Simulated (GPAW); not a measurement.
# F K-edge XANES of KF (Pm-3m)

Aim: the near-edge shape at the F K edge of KF (Pm-3m), and what the core hole does to it.

Method: X-ray absorption from dipole matrix elements to empty bands, plane-wave PAW LDA, in GPAW 26.7.0.

### Step 1. Starting point

It takes space group Pm-3m (No. 221, cubic). The conventional cell has a = 3.259 Å, b = 3.259 Å, c = 3.259 Å, α = 90.00°, β = 90.00°, γ = 90.00°. Nearest to K lie 8 F at 2.82 Å. F has 8 K at 2.82 Å nearest. Farther neighbours and most contacts between anions are not listed.

As a file:

```
K F
1.0
     3.25895    0.00000    0.00000
     0.00000    3.25895    0.00000
     0.00000    0.00000    3.25895
K F
1 1
Cartesian
  0.0000 0.0000 0.0000
  1.6295 1.6295 1.6295
```

### Step 2. Ground state of the crystal

The ground state comes first: it tells whether the system has a gap, which decides how the excited electron is treated.

scf.py reads:

```python
import numpy as np
from ase import Atoms
from ase.parallel import parprint, paropen
from gpaw import GPAW, PW, FermiDirac, Mixer, MixerDif, setup_paths
from gpaw.test import gen
setup_paths.insert(0, '.')
gen('F', name='nch1s', xcname='LDA', corehole=(1, 0, 0), write_xml=True)
from gpaw.mpi import world
world.barrier()

atoms = Atoms('KF',
    cell=[[3.258955, 0, 0],
     [0, 3.258955, 0],
     [0, 0, 3.258955]],
    scaled_positions=[[0, 0, 0],
     [0.5, 0.5, 0.5]],
    pbc=True)
atoms.calc = calc = GPAW(legacy_gpaw=True, mode=PW(500), xc='LDA', setups={1: 'nch1s'},
    kpts={'size': (8, 8, 8), 'gamma': True}, occupations=FermiDirac(0.05),
    charge=0, mixer=Mixer(0.1, 5, 50), maxiter=150,
    convergence={'density': 0.0001}, txt='scf.txt')
energy = atoms.get_potential_energy() + calc.get_reference_energy()
ef = calc.get_fermi_level()
out = dict(energy=energy, fermi=ef, forces=atoms.get_forces().tolist())
parprint(f'all-electron energy {energy:.4f} eV, Fermi level {ef:.4f} eV')
ev = np.array([[calc.get_eigenvalues(k, s) for k in range(len(calc.get_ibz_k_points()))] for s in range(calc.get_number_of_spins())])
out['homo'], out['lumo'], out['counts'] = ev[ev < ef].max(), ev[ev > ef].min(), sorted(set((ev < ef).sum((0, 2)).tolist()))
out['filled'] = (ev[:, 0] < ef).sum(1).tolist()
import json
with paropen('out.json', 'w') as f:
    json.dump(out, f)
```

Launch:

```bash
OMP_NUM_THREADS=1 mpirun -n 4 gpaw python scf.py
```

Numbers of over 12 decimals in the logs are rounded to 6 here.

What it wrote:

```text
Input parameters:
  convergence: {density: 0.0001}
  kpts: {gamma: True,
         size: (8, 8, 8)}
  maxiter: 150
  mixer: {backend: pulay,
          beta: 0.1,
          method: separate,
          nmaxold: 5,
          weight: 50}
  mode: {ecut: 500.0,
         name: pw}
  occupations: {fixmagmom: False,
                name: fermi-dirac,
                width: 0.05}
  setups: {1: nch1s}

Initialize ...

[... PAW data sets ...]

Reference energy: -19039.628774  # eV

Spin-paired calculation

[... convergence settings ...]
Symmetries present (total): 48
  [... symmetry matrices ...]

512 k-points: 8 x 8 x 8 Monkhorst-Pack grid + [1/16,1/16,1/16]
35 k-points in the irreducible part of the Brillouin zone
       k-points in crystal coordinates                weights
   0:     0.00000000    0.00000000    0.00000000          1/512
   1:     0.12500000    0.00000000    0.00000000          6/512
   2:     0.12500000    0.12500000    0.00000000         12/512
   3:     0.12500000    0.12500000    0.12500000          8/512
   4:     0.25000000    0.00000000    0.00000000          6/512
   5:     0.25000000    0.12500000    0.00000000         24/512
   6:     0.25000000    0.12500000    0.12500000         24/512
   7:     0.25000000    0.25000000    0.00000000         12/512
   8:     0.25000000    0.25000000    0.12500000         24/512
   9:     0.25000000    0.25000000    0.25000000          8/512
          ...
  34:     0.50000000    0.50000000    0.50000000          1/512

Wave functions: Plane wave expansion
  Cutoff energy: 500.000 eV
  Number of coefficients (min, max): 868, 912
  Pulay-stress correction: 0.000000 eV/Ang^3 (de/decut=0.000000)
  Using FFTW library
  Wavefunction extrapolation:
    Improved wavefunction reuse through dual PAW basis

Occupation numbers: Fermi-Dirac:
  width: 0.0500  # eV

Eigensolver
   Davidson(niter=2)

Densities:
  Coarse grid: 18*18*18 grid
  Fine grid: 36*36*36 grid
  Total Charge: 0.000000

Density mixing:
  Method: separate
  Backend: pulay
  Linear mixing parameter: 0.1
  old densities: 5
  Width of damping distribution: 1.1
  Damping of long wavelength oscillations: 50

[... Hamiltonian set-up ...]
Number of atoms: 2
Number of atomic orbitals: 9
Number of bands in calculation: 9
Number of valence electrons: 16
Bands to converge: occupied

... initialized

Initializing position-dependent things.

Density initialized from atomic densities
Creating initial wave functions:
  9 bands from LCAO basis set

Positions:
   0 K      0.000000    0.000000    0.000000    ( 0.0000,  0.0000,  0.0000)
   1 F      1.629477    1.629477    1.629477    ( 0.0000,  0.0000,  0.0000)

Unit cell:
           periodic     x           y           z      points  spacing
  1. axis:    yes    3.258955    0.000000    0.000000    18     0.1811
  2. axis:    yes    0.000000    3.258955    0.000000    18     0.1811
  3. axis:    yes    0.000000    0.000000    3.258955    18     0.1811

  Lengths:   3.258955   3.258955   3.258955
  Angles:   90.000000  90.000000  90.000000

Effective grid spacing dv^(1/3) = 0.1811

iter:   1    -9.617687
iter:   2    -9.312808   -1.03  -1.30
iter:   3    -8.981478   -0.66  -1.37
iter:   4    -8.934205   -1.38  -1.50
iter:   5    -8.925331   -1.99  -1.68
iter:   6    -8.969886   -1.18  -2.27
iter:   7    -8.926124   -2.39  -1.98
iter:   8    -8.922014   -2.83  -2.28
iter:   9    -8.927154c  -3.21  -2.44
iter:  10    -8.926160c  -5.19  -2.31
iter:  11    -8.934460   -1.38  -2.32
iter:  12    -8.933156   -2.71  -2.27
iter:  13    -8.929722c  -4.11  -2.25
iter:  14    -8.923631   -2.98  -2.30
iter:  15    -8.919136   -2.42  -2.47
iter:  16    -8.920658c  -2.32  -3.05
iter:  17    -8.919308c  -3.87  -2.69
iter:  18    -8.919127c  -3.44  -3.08
iter:  19    -8.919116c  -5.42  -3.69
iter:  20    -8.919114c  -6.15  -3.94
iter:  21    -8.919114c  -6.05  -4.13c
iter:  22    -8.919116c  -5.83  -4.32c
iter:  23    -8.919118c  -4.95  -4.23c
iter:  24    -8.919114c  -5.60  -3.90
iter:  25    -8.919114c  -7.24  -4.96c
iter:  26    -8.919113c  -8.04c -5.11c

Converged after 26 iterations.

Dipole moment: (-0.000000, -0.000000, -0.000000) |e|*Ang

Energy contributions relative to reference atoms: (reference = -19039.628774)

Kinetic:         +1.414024
Potential:       -0.680473
External:        +0.000000
XC:              -9.209985
Entropy (-ST):   -0.000000
Local:           -0.442678
SIC:             +0.000000
--------------------------
Free energy:     -8.919113
Extrapolated:    -8.919113

Showing only first 2 kpts
 Kpt  Band  Eigenvalues  Occupancy
  0     6      0.16796    2.00000
  0     7      0.16796    2.00000
  0     8      6.13951    0.00000

  1     6      0.15297    2.00000
  1     7      0.15297    2.00000
  1     8      6.56154    0.00000

Fermi level: 2.03816

Gap: 5.914 eV
Transition (v -> c):
  (s=0, k=30, n=7, [0.50, 0.50, 0.00]) -> (s=0, k=0, n=8, [0.00, 0.00, 0.00])
Direct/indirect transitions are different
Direct gap: 5.972 eV
Transition at: (s=0, k=0, n=7, [0.00, 0.00, 0.00])

Forces in eV/Ang:
  0 K     0.00000   -0.00000    0.00000
  1 F    -0.00000   -0.00000   -0.00000
Scalar-relativistic atomic LDA calculation for F (Fluorine, Z=9)
Core hole in 1s state (1s occupation: 2.0)
300 radial gridpoints.
|------------------------------------------------|
|------------------------------------------------|
[... the atom generator's iteration count ...]

Energy contributions:
-------------------------
Kinetic:      +98.924702
XC:            -9.628727
Potential:   -188.480882
-------------------------
Total:        -99.184907

state      eigenvalue         ekin         rmax
-----------------------------------------------
1s^2.0 :   -24.213779    36.855229        0.115
2s^2.0 :    -1.089490     4.159703        0.767
2p^5.0 :    -0.415007     3.378968        0.703
-----------------------------------------------
(units: Bohr and Hartree)

Generating PAW setup
Kinetic energy of the core from tauc = 73.784289
Cutoffs:
rc(s)=1.200
rc(p)=1.200
rc(d)=1.200
rc(vbar)=1.080
rc(comp)=1.200
rc(nct)=1.200

Kinetic energy of the core states: 73.710458
Charge: 0.0
Core electrons: 2.0
Valence electrons: 7.0
Pseudo-core charge: 0.000387
Shape function alpha=6.944
Pseudo-electron charge 6.013308
state    eigenvalue         norm
--------------------------------
2s(2) :    -1.089490     1.062936
*s    :    -0.089490
2p(5) :    -0.415007     0.777410
*p    :     0.584993
*d    :     0.000000
--------------------------------

Diagonalizing with gridspacing h=0.050

state   all-electron     PAW
-------------------------------
2s:      -1.089490    -1.091166
2p:      -0.415007    -0.417133
*d:                    0.051257
*f:                    0.077758
-------------------------------
all-electron energy -19048.5479 eV, Fermi level 2.0382 eV
```

The job ended after 4.2 s (4 MPI ranks of Intel Xeon 6975P-C (Granite Rapids), shared host; peak memory 0.17 GiB).

The mesh shows a gap of 5.91 eV, so the hole is first treated in a charged cell, without the excited electron.

### Step 3. Spectrum without a core hole, F atom 2

This cheap baseline ignores the attraction of the hole: it shows the absorber's empty states as they are in the ground state. The data set with a hole of occupation 0 only carries the core orbital.

The absorber has 8 K at 2.82 Å (cubic, site symmetry m-3m).

xas.py reads:

```python
import numpy as np
from ase import Atoms
from ase.parallel import parprint, paropen
from gpaw import GPAW, PW, FermiDirac, Mixer, MixerDif, setup_paths
from gpaw.test import gen
setup_paths.insert(0, '.')
gen('F', name='nch1s', xcname='LDA', corehole=(1, 0, 0), write_xml=True)
from gpaw.mpi import world
world.barrier()

atoms = Atoms('KF',
    cell=[[3.258955, 0, 0],
     [0, 3.258955, 0],
     [0, 0, 3.258955]],
    scaled_positions=[[0, 0, 0],
     [0.5, 0.5, 0.5]],
    pbc=True)
atoms.calc = calc = GPAW(legacy_gpaw=True, mode=PW(500), xc='LDA', setups={1: 'nch1s'},
    kpts={'size': (8, 8, 8), 'gamma': True}, occupations=FermiDirac(0.02),
    charge=0, mixer=Mixer(0.1, 5, 50), maxiter=150,
    convergence={'density': 0.0001}, txt='scf.txt')
energy = atoms.get_potential_energy() + calc.get_reference_energy()
ef = calc.get_fermi_level()
out = dict(energy=energy, fermi=ef, forces=atoms.get_forces().tolist())
parprint(f'all-electron energy {energy:.4f} eV, Fermi level {ef:.4f} eV')
ev = np.array([[calc.get_eigenvalues(k, s) for k in range(len(calc.get_ibz_k_points()))] for s in range(calc.get_number_of_spins())])
out['homo'], out['lumo'], out['counts'] = ev[ev < ef].max(), ev[ev > ef].min(), sorted(set((ev < ef).sum((0, 2)).tolist()))
out['filled'] = (ev[:, 0] < ef).sum(1).tolist()

from ase.units import Ha
from gpaw.xas import dipole_matrix_elements
nb = int(calc.get_number_of_electrons() / 2) + 24
top = nb
nscf = calc.fixed_density(kpts={'size': (7, 7, 7), 'gamma': True},
    convergence={'eigenstates': 1.0}, txt='nscf.txt')
nscf.diagonalize_full_hamiltonian(nbands=nb)
cell = atoms.cell.array
ops = [cell.T @ U.T @ np.linalg.inv(cell.T) for U in nscf.wfs.kd.symmetry.op_scc]
filled = [8]  # bands filled in the ground state, by spin
E = np.arange(-25, 34, 0.1)
fwhm = np.interp(E, [4, 25], [0.9, 3.5])
Y, X, zero, highest = 0, 0, 1e9, 1e9
for spin in range(nscf.get_number_of_spins()):
    wfs = nscf.wfs
    A = dipole_matrix_elements(wfs.setups[1])
    eps = np.zeros((wfs.kd.nibzkpts, nb))
    d = np.zeros((3, A.shape[1], wfs.kd.nibzkpts, nb), complex)
    for kpt in wfs.kpt_u:
        if kpt.s == spin and 1 in kpt.P_ani:
            eps[kpt.k] = kpt.eps_n * Ha
            d[:, :, kpt.k] = (kpt.weight * wfs.nspins / 2) ** 0.5 * np.inner(A, kpt.P_ani[1])
    world.sum(eps)
    world.sum(d)
    T = np.einsum('amkn,bmkn->abkn', d, d.conj()).real
    T = sum(np.einsum('ai,ijkn,bj->abkn', R, T, R) for R in ops) / len(ops)
    empty = np.ones_like(eps, bool) & (np.arange(nb) >= filled[spin])
    zero, highest = min(zero, eps[empty].min()), min(highest, eps[:, top - 1].min())
    lines = [(eps, T, empty)] if spin == 0 else lines + [(eps, T, empty)]
for eps, T, empty in lines:
    f = np.einsum('aakn->akn', T).reshape(3, -1)
    x = eps.ravel() - zero
    w = np.interp(x, E, fwhm) / 2.35482
    g = np.exp(-0.5 * ((E[:, None] - x) / w) ** 2) / (w * (2 * np.pi) ** 0.5)
    Y = Y + (f * empty.ravel()) @ g.T
    X = X + (f * ~empty.ravel()) @ g.T
out.update(E=E.round(2).tolist(), xas=Y.tolist(), xes=X.tolist(), zero=zero, valid=highest - zero, nk=len(eps), nb=nb)
for i in range(0, len(E), 10):
    parprint(f'{E[i]:7.2f}', *(f'{v:10.3e}' for v in Y[:, i]))
import json
with paropen('out.json', 'w') as f:
    json.dump(out, f)
```

Launch:

```bash
OMP_NUM_THREADS=1 mpirun -n 4 gpaw python xas.py
```

What it wrote:

```text
Input parameters:
  convergence: {density: 0.0001}
  kpts: {gamma: True,
         size: (8, 8, 8)}
  maxiter: 150
  mixer: {backend: pulay,
          beta: 0.1,
          method: separate,
          nmaxold: 5,
          weight: 50}
  mode: {ecut: 500.0,
         name: pw}
  occupations: {fixmagmom: False,
                name: fermi-dirac,
                width: 0.02}
  setups: {1: nch1s}

Initialize ...

[...]
*p    :     0.584993
*d    :     0.000000
--------------------------------

Diagonalizing with gridspacing h=0.050

state   all-electron     PAW
-------------------------------
2s:      -1.089490    -1.091166
2p:      -0.415007    -0.417133
*d:                    0.051257
*f:                    0.077758
-------------------------------
all-electron energy -19048.5479 eV, Fermi level 2.0382 eV
[...]
32.00  2.493e-05  2.493e-05  2.493e-05
  33.00  2.553e-05  2.553e-05  2.553e-05
[key lines of the parts left out:]
Converged after 26 iterations.
Dipole moment: (-0.000000, -0.000000, -0.000000) |e|*Ang
Free energy:     -8.919113
Fermi level: 2.03816
```

The job ended after 9 s (4 MPI ranks; peak memory 0.26 GiB).

The F K spectrum, F atom 2, no core hole (energy from the lowest empty level; intensity scaled to a mean of 1 over the first 20 eV):

```
E (eV)  intensity
  -2.0       0.00
  -1.0       0.00
   0.0       0.01
   1.0       0.13
   2.0       0.56
   3.0       1.69
   4.0       1.89
   5.0       3.15
   6.0       2.09
   7.0       1.80
   8.0       0.82
   9.0       0.17
  10.0       0.57
  11.0       0.77
  12.0       0.75
  13.0       0.75
  14.0       0.73
  15.0       0.72
  16.0       0.72
  17.0       0.67
  18.0       0.64
  19.0       0.80
  20.0       1.21
  21.0       1.68
  22.0       1.82
  23.0       1.50
  24.0       1.09
  25.0       0.91
  26.0       0.90
  27.0       0.89
  28.0       0.79
  29.0       0.65
  30.0       0.56
  31.0       0.55
```

Main maxima below 24 eV (height): 3.5 eV (2.02), 5.1 eV (3.18), 10.9 eV (0.77) and 21.8 eV (1.83). A K edge sees empty p states on the absorber.

The same matrix elements for filled bands give the F K emission of F atom 2 (ground-state approximation; energy from the lowest empty level, largest value 1):

```
E (eV)  emission
-24.00      0.00
-23.25      0.00
-22.50      0.00
-21.75      0.00
-21.00      0.00
-20.25      0.00
-19.50      0.00
-18.75      0.00
-18.00      0.00
-17.25      0.00
-16.50      0.00
-15.75      0.00
-15.00      0.00
-14.25      0.00
-13.50      0.00
-12.75      0.00
-12.00      0.00
-11.25      0.00
-10.50      0.00
 -9.75      0.00
 -9.00      0.00
 -8.25      0.00
 -7.50      0.10
 -6.75      0.78
 -6.00      0.76
 -5.25      0.06
 -4.50      0.00
 -3.75      0.00
 -3.00      0.00
 -2.25      0.00
 -1.50      0.00
 -0.75      0.00
  0.00      0.00
  0.75      0.00
  1.50      0.00
  2.25      0.00
  3.00      0.00
```

Emission maxima: -6.4 eV (1.00).

### Step 4. Supercell without a hole, the energy reference

The photon energy needs a difference of total energies, so the cell and mesh of the coming hole run are first run without a hole.

scf.py: that of step 2 with these lines changed.

```diff
@@ -10,11 +10,25 @@
 
-atoms = Atoms('KF',
-    cell=[[3.258955, 0, 0],
-     [0, 3.258955, 0],
-     [0, 0, 3.258955]],
+atoms = Atoms('K8F8',
+    cell=[[6.51791, 0, 0],
+     [0, 6.51791, 0],
+     [0, 0, 6.51791]],
     scaled_positions=[[0, 0, 0],
-     [0.5, 0.5, 0.5]],
+     [0, 0, 0.5],
+     [0, 0.5, 0],
+     [0.5, 0, 0],
+     [0, 0.5, 0.5],
+     [0.5, 0, 0.5],
+     [0.5, 0.5, 0],
+     [0.5, 0.5, 0.5],
+     [0.25, 0.25, 0.25],
+     [0.25, 0.25, 0.75],
+     [0.25, 0.75, 0.25],
+     [0.75, 0.25, 0.25],
+     [0.25, 0.75, 0.75],
+     [0.75, 0.25, 0.75],
+     [0.75, 0.75, 0.25],
+     [0.75, 0.75, 0.75]],
     pbc=True)
-atoms.calc = calc = GPAW(legacy_gpaw=True, mode=PW(500), xc='LDA', setups={1: 'nch1s'},
-    kpts={'size': (8, 8, 8), 'gamma': True}, occupations=FermiDirac(0.05),
+atoms.calc = calc = GPAW(legacy_gpaw=True, mode=PW(500), xc='LDA', setups={8: 'nch1s'},
+    kpts={'size': (3, 3, 3), 'gamma': True}, occupations=FermiDirac(0.02),
     charge=0, mixer=Mixer(0.1, 5, 50), maxiter=150,
```

Launch:

```bash
OMP_NUM_THREADS=1 mpirun -n 4 gpaw python scf.py
```

What it wrote:

```text
Input parameters:
  convergence: {density: 0.0001}
  kpts: {gamma: True,
         size: (3, 3, 3)}
  maxiter: 150
  mixer: {backend: pulay,
          beta: 0.1,
          method: separate,
          nmaxold: 5,
          weight: 50}
  mode: {ecut: 500.0,
         name: pw}
  occupations: {fixmagmom: False,
                name: fermi-dirac,
                width: 0.02}
  setups: {8: nch1s}

Initialize ...

[...]
2s(2) :    -1.089490     1.062936
*s    :    -0.089490
2p(5) :    -0.415007     0.777410
*p    :     0.584993
*d    :     0.000000
--------------------------------

Diagonalizing with gridspacing h=0.050

state   all-electron     PAW
-------------------------------
2s:      -1.089490    -1.091166
2p:      -0.415007    -0.417133
*d:                    0.051257
*f:                    0.077758
-------------------------------
all-electron energy -152388.3909 eV, Fermi level 2.0385 eV
[key lines of the parts left out:]
Converged after 20 iterations.
Dipole moment: (0.000000, 0.000000, 0.000000) |e|*Ang
Free energy:    -71.360684
Fermi level: 2.03848
```

Elapsed: 20 s, on 4 MPI ranks; peak memory 0.27 GiB.

Reference energy: -152388.391 eV with the cores included.

(Continued in part 2 of 3.)

[Banner, clock and machine lines of the logs are left out without a mark of their own.]

[Logs are printed without paths, hosts, clocks, repeated set-up lines and the standing remarks that a program may print on its own settings, such as how far it seeks lower states.]

[Hosts, paths, dates, database ids (printed as entryN), source tags and the programs' standing remarks are cut or masked in the printed files.]

[Lists of maxima count a maximum above −3 eV only where it reaches 4 % of the highest in the window and stands out from its surroundings by 2 % of it (1.5 % where it reaches 55 %); shoulders and weaker maxima are passed over, and of the rest the first, up to two pre-edge ones and the few strongest are named.]
